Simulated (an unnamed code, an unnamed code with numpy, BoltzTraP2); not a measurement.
## What limits the mobility in BAs

Estimate the carrier mobilities of BAs from masses, dielectric constants, phonons and deformation potentials.

Method: DFT LDA, scalar-relativistic, plane waves, PAW, in the unnamed code.

**Measured values to reproduce.**

“Basic Physical Properties of Cubic Boron Arsenide” (2019, arxiv:1911.11281) reports for BAs, zinc blende, by UV-visible absorption (single crystal grown by chemical vapor transport, 300 K): band gap (indirect optical gap from absorption edge) 1.82 eV [room-temperature optical absorption edge, not a zero-temperature fundamental gap].

Report form: the programs' logs are mostly left out.

### 1. The starting structure

The structure is cubic, space group F-43m (No. 216). The conventional cell has a = 4.777 Å, b = 4.777 Å, c = 4.777 Å, α = 90.00°, β = 90.00°, γ = 90.00°. Nearest to B lie 4 As at 2.07 Å. As has 4 B at 2.07 Å nearest. Farther neighbours are not listed.

### 2. The cell as tabulated

The cell keeps its given size, so that the results do not carry the functional's error in volume. Symmetry or small forces leave the ions in place.

Contents of input.yaml:

```yaml
crystal:
  lattice:
    - [0.0, 2.3885, 2.3885]
    - [2.3885, 0.0, 2.3885]
    - [2.3885, 2.3885, 0.0]
  atoms:
    - { symbol: B, position: [0.0, 0.0, 0.0] }
    - { symbol: As, position: [0.75, 0.75, 0.75] }
kpoints:
  mp_grid: { grid: [10, 10, 10] }
hamiltonian:
  xc: lda
scf:
  occupations: { method: gaussian, width: 0.02 }
output:
  forces: true
  stress: true
  eigenvalues: true
  populations: true
```

Launch:

```sh
$ dft run input.yaml --threads 4 --pin off --max-ram 9216MiB --backend cpu --events-out ev --progress --plain --runs-dir out
```

Run time: 0.74 s. Hardware: 4 threads of Arm Neoverse V1, shared host; peak memory 0.3 GiB; 2.2 s of CPU time.

This step gave:

| Quantity | Value |
| --- | --- |
| free energy | -4923.5192 eV |
| pressure | -3.928 GPa |
| energy per atom | -2461.7596 eV |
| volume per atom | 13.63 Å³ |
| VBM k | 0, 0, 0 |
| CBM k | 0, 0.4, 0.4 |
| gap on the ground-state mesh | 1.129 eV |
| direct gap on the ground-state mesh | 3.253 eV |

At this level the gap is 1.13 eV on the k-mesh of the self-consistent run, which can miss the band edges.

### 3. Curvature at the band edges

Central differences along 13 directions give the curvature at each extremum. Two step lengths are used, which the caption names.

input.yaml, the sections that differ from step 2:

```yaml
scf:
  occupations: { method: gaussian, width: 0.01 }
  n_extra_bands: 8
output:
  eigenvalues: true
  eigenstates:
    kpoints:
      - [0.0, 0.400286844, 0.400286844]
      - [0.0, 0.403327977, 0.403327977]
      - [0.003041133, 0.400286844, 0.403327977]
      - [0.003041133, 0.403327977, 0.400286844]
      - [0.002150406, 0.40243725, 0.404587655]
      - [-0.002150406, 0.40243725, 0.400286844]
      - [0.002150406, 0.404587655, 0.40243725]
      - [-0.002150406, 0.400286844, 0.40243725]
      [... 98 more points cut here ...]
checkpoint:
  read: start.run
  write: ck
  compress: false
  write_wavefunctions: false
  write_every: 100000
# crystal, kpoints, hamiltonian: as in step 2
```

Run time: 1.4 s. Hardware: 4 threads; peak memory 0.29 GiB.

This step gave:

```yaml
gap: 1.129 eV
least_direct_gap_at_the_extrema: 3.253 eV
```

Principal masses from central differences at 0.008 and 0.03 1/Å; none where several bands meet, where no mass tensor could be fitted or where the gap at the point is too small for a parabola. Band extrema:

| band | point | k1 | k2 | k3 | valleys in the zone | degeneracy | E - E_VBM (eV) | direct gap there (eV) | m1 (m_e) | m2 (m_e) | m3 (m_e) | DOS mass of one valley (m_e) | conductivity mass (m_e) | non-parabolicity (1/eV) |
| --- | --- | --- | --- | --- | --- | --- | --- | --- | --- | --- | --- | --- | --- | --- |
| conduction | Γ-X 0.80 | 0 | 0.4003 | 0.4003 | 6 | 1 | 1.129 | 4.974 | 0.214 | 0.214 | 1.11 | 0.371 | 0.293 | - |
| valence | Γ | 0 | 0 | 0 | 1 | 3 | 0 | 3.253 | - | - | - | - | - | - |

The refined gap is 1.129 eV, within a few meV of the value on the ground-state mesh. The valence top is threefold here, which spin–orbit coupling would split.

### 4. Deformation potentials

Levels of different cells share no zero. Differences between bands need none; single edges are taken against the potential at the nuclei and a deep semicore band.

This step: DFT LDA, scalar-relativistic, plane waves, PAW (unnamed code with numpy post-processing).

This step gave:

| Item | Value |
| --- | --- |
| bulk modulus | 131 GPa |
| conduction volume potential | -0.461 eV, from the deepest semicore band |
| valence volume potential | -1.328 eV, from the deepest semicore band |
| C11 | 269.7 GPa |
| C12 | 61.4 GPa |
| C44 | 147.6 GPa |
| shear deformation potential b | -3.225 eV (Bir-Pikus, valence band at Γ) |
| shear deformation potential d | -4.333 eV (Bir-Pikus, valence band at Γ) |
| Ξu of the Δ valleys | 12.98 eV, Herring-Vogt Xi_u of that conduction valley |
| effective acoustic potentials | 8.23, 6.93 eV, electrons and holes, as the scattering model takes them: the volume part, with a shear part where a uniaxial potential or b and d were obtained; below cubic symmetry the r.m.s. over the strain directions that were run, each counted once |
| volume deformation potential of the gap | 0.866 eV, dE_gap/dlnV |
| pressure coefficient of the gap | -6.6 meV/GPa |

Central differences at +-0.005; hydro per unit volume strain; trig: xy = yz = xz; mean over a degenerate set; potential at the nuclei: smooth potential under a Gaussian of 0.2 Å, mean over atoms; neither reference gives absolute potentials. Deformation, by row:

```
strain        band     point  kx (Å⁻¹)  ky (Å⁻¹)  kz (Å⁻¹)  dE/d(strain), from the electrostatic potential at the nuclei (eV)  the same from the deepest semicore band (eV)  lowest branch less the mean (eV)  highest branch less the mean (eV)
 hydro  conduction  Γ-X 0.80     1.053         0         0                                                              1.558                                        -0.461                                 -                                  -
 hydro     valence         Γ         0         0         0                                                              0.691                                        -1.328                                 0                                  0
    zz  conduction  Γ-X 0.80     1.053         0         0                                                             -2.772                                        -4.779                                 -                                  -
    zz  conduction  Γ-X 0.80         0         0     1.053                                                              10.21                                         8.204                                 -                                  -
    zz     valence         Γ         0         0         0                                                              0.689                                        -1.318                             -6.45                              3.225
  trig  conduction  Γ-X 0.80     1.053         0         0                                                              0.053                                         0.048                                 -                                  -
  trig     valence         Γ         0         0         0                                                              0.007                                         0.002                            -15.01                              7.505
```

One per cent more volume, by uniform scaling, moves the gap of 1.13 eV by +9 meV.

### 5. Linear response at Γ

The response to fields and displacements at Γ gives ε∞, the Born charges and the optical modes.

This step: DFT LDA, scalar-relativistic, plane waves, PAW (unnamed code).

input.yaml, the sections that differ from step 3:

```yaml
scf:
  occupations: { method: fixed }
output:
  eigenvalues: true
phonons:
  method: dfpt
  dielectric: true
  rigid_motions: translations
# crystal, kpoints, hamiltonian: as in step 3
# checkpoint: removed
```

Elapsed: 15 s, on 4 threads; peak memory 0.53 GiB.

This step gave:

| Quantity | Value |
| --- | --- |
| CBM k | 0.4, 0, 0.4 |
| Γ frequencies | 0, 0, 0, 680.2, 680.2, 680.2 cm⁻¹ (negative: imaginary), no LO-TO term |
| point group | -43m |

ε∞:

```
9.77 0.00 0.00
0.00 9.77 0.00
0.00 0.00 9.77
```

ε₀ (ions relaxed, fixed cell):

```
9.86 0.00 0.00
0.00 9.86 0.00
0.00 0.00 9.86
```

Born charge (rows field, columns displacement) (e), principal values of the symmetric part by kind of site:

```
atom  atoms with these values      low   middle     high     mean
  B1                        1  -0.4582  -0.4582  -0.4582  -0.4582
 As2                        1   0.4582   0.4582   0.4582   0.4582
```

In full for As2:

```
0.4582 0.0000 0.0000
0.0000 0.4582 0.0000
0.0000 0.0000 0.4582
```

Transverse modes. Infrared lines, with heights relative to the strongest:

| position (cm⁻¹) | label | IR intensity ((D/A)^2/amu), degenerate modes summed, relative |
| --- | --- | --- |
| 680 | T2 | 100 |

No LO-TO term; unit eigenvectors of the mass-weighted matrix. Modes at Γ, with each element's share of the kinetic energy:

```csv
mode,frequency (cm⁻¹),symmetry,B %,As %
1,0.0,T2,13,87
2,0.0,T2,13,87
3,0.0,T2,13,87
4,680.2,T2,87,13
5,680.2,T2,87,13
6,680.2,T2,87,13
```

Displacements in mode 4 (680.2 cm⁻¹), the largest set to 1:
```
B1   0.00  1.00  0.00
As2  0.00 -0.14  0.00
```

The ions add only 0.09 to the dielectric constant, as the Born charges are small.

### 6. Polaron and mobility models

The masses and dielectric data now enter closed formulas: Feynman's polaron for polar coupling, and, with the potentials and the stiffness, relaxation times for acoustic, polar and impurity scattering.

This step: DFT LDA, scalar-relativistic, plane waves, PAW (unnamed code with numpy post-processing).

This step gave:

```
electron hydrogenic level          : 41 meV, effective-mass donor or acceptor, conductivity mass and static constant
electron bohr radius               : 17.8 Å
hole hydrogenic level              : 39 meV, effective-mass donor or acceptor, conductivity mass and static constant
hole bohr radius                   : 18.7 Å
Fröhlich estimate of the gap shift : -1.2 meV, zero-point, weak-coupling estimate
Wannier exciton binding            : 20.3, 20 meV, with eps_inf and with eps_static
```

Parabolic valleys; elastic rates added, polar scattering with in-scattering (Rode's ladder). Electrons at 300 K, model:

```csv
n = N_ionised (cm^-3),mobility (cm²/Vs),|S| (uV/K),conductivity (S/cm),power factor (uW/cm K²)
1.00e15,3650,1075,0.584,0.674
1.00e16,3000,893,4.8,3.83
1.00e17,1790,727,28.7,15.2
1.00e18,740,565,119,37.8
1.00e19,340,363,545,71.7
1.00e20,251,149,4030,89.5
```

Parabolic valleys; elastic rates added, polar scattering with in-scattering (Rode's ladder). Holes at 300 K, model:

```
n = N_ionised (cm^-3)  mobility (cm²/Vs)  |S| (uV/K)  conductivity (S/cm)  power factor (uW/cm K²)
              1.00e15               4710        1024                0.755                    0.792
              1.00e16               3780         844                 6.05                     4.31
              1.00e17               2140         680                 34.3                     15.8
              1.00e18                830         518                  133                     35.7
              1.00e19                350         320                  562                     57.3
              1.00e20                195         124                 3120                     48.3
```

Isotropic Froehlich model, one effective LO mode; binding, v, w, mass and radius near 0 K, while the mobility takes v and w at 300 K. Polarons, by row:

```csv
carrier,Froehlich alpha,alpha hw (meV),Feynman binding energy (meV),v,w,model mass v²/w² (band masses),radius (Å),Hellwarth mobility at 300 K (cm²/Vs)
electron,0.00695,0.589,0.591,2.95,2.95,1,341,32600
hole,0.00721,0.61,0.613,2.95,2.95,1,323,33100
```

300 K, model. Table of mobility by carriers; values in cm²/Vs:

```csv
carriers (cm^-3),"electron, mobility","hole, mobility"
1.0e15,3650,4710
1.0e16,3000,3780
1.0e17,1790,2140
1.0e18,740,830
1.0e19,340,350
1.0e20,251,195
```

Models at n = N_ionised = 1e16 cm^-3; no intervalley or optical deformation scattering. Electron mobility against temperature; values in cm²/Vs:

| temperature (K) | Hellwarth polaron | acoustic | polar optical | impurity | total |
| --- | --- | --- | --- | --- | --- |
| 100 | 8.9e6 | 21600 | 7.1e7 | 12600 | 6050 |
| 150 | 4.9e5 | 11700 | 2.8e6 | 20100 | 5420 |
| 200 | 1.2e5 | 7620 | 5.3e5 | 28200 | 4490 |
| 300 | 32600 | 4150 | 91200 | 46200 | 3000 |
| 400 | 17400 | 2690 | 35200 | 66000 | 2110 |
| 500 | 12000 | 1930 | 19400 | 87400 | 1570 |
| 700 | 7790 | 1160 | 9840 | 1.3e5 | 983 |

Models at n = N_ionised = 1e16 cm^-3; no intervalley or optical deformation scattering. The hole mobility by temperature; values in cm²/Vs:

```csv
temperature (K),Hellwarth polaron,acoustic,polar optical,impurity,total
100,9.0e6,28600,7.2e7,13600,7090
150,4.9e5,15600,2.8e6,21600,6590
200,1.2e5,10100,5.4e5,30400,5560
300,33100,5510,92300,49800,3780
400,17600,3580,35700,71300,2670
500,12200,2560,19700,94400,1990
700,7910,1550,9960,1.4e5,1250
```

Formulas: α = (e²/4πε₀ħ)(1/ε∞ − 1/ε₀)√(m/2ħω) with the density-of-states mass of one valley; Feynman's variational v and w at temperature (Ōsaka), with Hellwarth's mobility on the conductivity mass; acoustic rate ∝ D² kT g(E)/C; Brooks–Herring impurities; elastic rates added at each energy, and the polar term solved with its in-scattering on Rode's ladder of energies E ± ħω; hydrogenic level 13.6 eV · m/ε₀² on the conductivity mass. The relaxation-time rows were computed again from the same inputs, since a first pass had left out the in-scattering and read low.

The models took:

| Property | Result |
| --- | --- |
| masses from | DFT LDA, scalar-relativistic, plane waves, PAW  |
| coupling from | DFT LDA, scalar-relativistic, plane waves, PAW  |
| ε∞ | 9.773  |
| ε static | 9.86  |
| LO energy | 84.71 meV, effective (Hellwarth-Biaggio B) |
| longitudinal modulus | 304.5 GPa |
| potential reference | deepest semicore band  |
| electron DOS mass | 0.371 m_e, one valley and band |
| electron conductivity mass | 0.293 m_e |
| electron valleys or bands | 6  |
| electron deformation potential | 8.23 eV (0.5 at least) |
| hole DOS mass | 0.399 m_e, one valley and band |
| hole conductivity mass | 0.279 m_e |
| hole valleys or bands | 3  |
| hole deformation potential | 6.93 eV (0.5 at least) |

### 7. What came out

* electron polaron: α = 0.00695, binding 0.591 meV, Hellwarth mobility (polar modes) 32600 cm²/Vs at 300 K
* hole polaron: α = 0.00721, binding 0.613 meV, Hellwarth mobility (polar modes) 33100 cm²/Vs at 300 K
* electron mobility, model, 300 K, 1e17 cm⁻³: 1790 cm²/Vs
* hole mobility, model, 300 K, 1e17 cm⁻³: 2140 cm²/Vs
* electron hydrogenic level: 41 meV, effective-mass donor or acceptor, conductivity mass and static constant
* electron bohr radius: 17.8 Å
* hole hydrogenic level: 39 meV, effective-mass donor or acceptor, conductivity mass and static constant
* hole bohr radius: 18.7 Å
* Fröhlich estimate of the gap shift: -1.2 meV, zero-point, weak-coupling estimate
* Wannier exciton binding: 20.3, 20 meV, with eps_inf and with eps_static

The relaxation-time mobilities include in-scattering, computed again from the inputs after a first pass without it. Both carriers couple weakly to the polar modes (α under 1), and a band picture holds. Two models stand side by side: the polaron model dresses the carrier and counts polar modes alone, while the relaxation-time model keeps the bare mass and adds acoustic and impurity scattering, so their mobilities need not agree. Hellwarth's formula also reads low where kT is well under the phonon energy, by about 3kT/2ħω. For electrons at 300 K and 1e16 cm⁻³ the acoustic scattering limits the model's mobility. For holes at 300 K and 1e16 cm⁻³ the acoustic scattering limits the model's mobility. These are closed-form models on parabolic, isotropic bands, good for trends. They leave out intervalley, optical deformation and piezoelectric scattering, so where polar coupling is weak the mobilities can be several times too high, for holes up to ten times. Semilocal functionals usually give gaps that are too small, and light masses that are too light along with them. Spin–orbit coupling is left out, which can shift and split bands of the heavier elements. The cell is held at the given size, where this functional leaves a pressure of -3.9 GPa; gaps, masses and elastic constants belong to that cell.

Computed beside measured:

| quantity | measured | LDA |
| --- | --- | --- |
| band gap (least gap) (eV) | 1.82 | 1.13 (-0.69 eV) |

Measured values from arxiv:1911.11281 (2019).

Verdict: The band gap is off by -0.69 eV: a clear miss. Local and semilocal functionals usually give gaps below the measured ones. An optical gap can lie under the band gap by the exciton's binding. Zero-point and thermal motion shift the measured gap.

[Launcher and loader lines and one remark on files are left out of these logs.]

[Logs are printed without paths, hosts, clocks, repeated set-up lines and the standing remarks that a program may print on its own settings, such as how far it seeks lower states.]

[Hosts, paths, dates, database ids (printed as entryN), source tags and the programs' standing remarks are cut or masked in the printed files.]
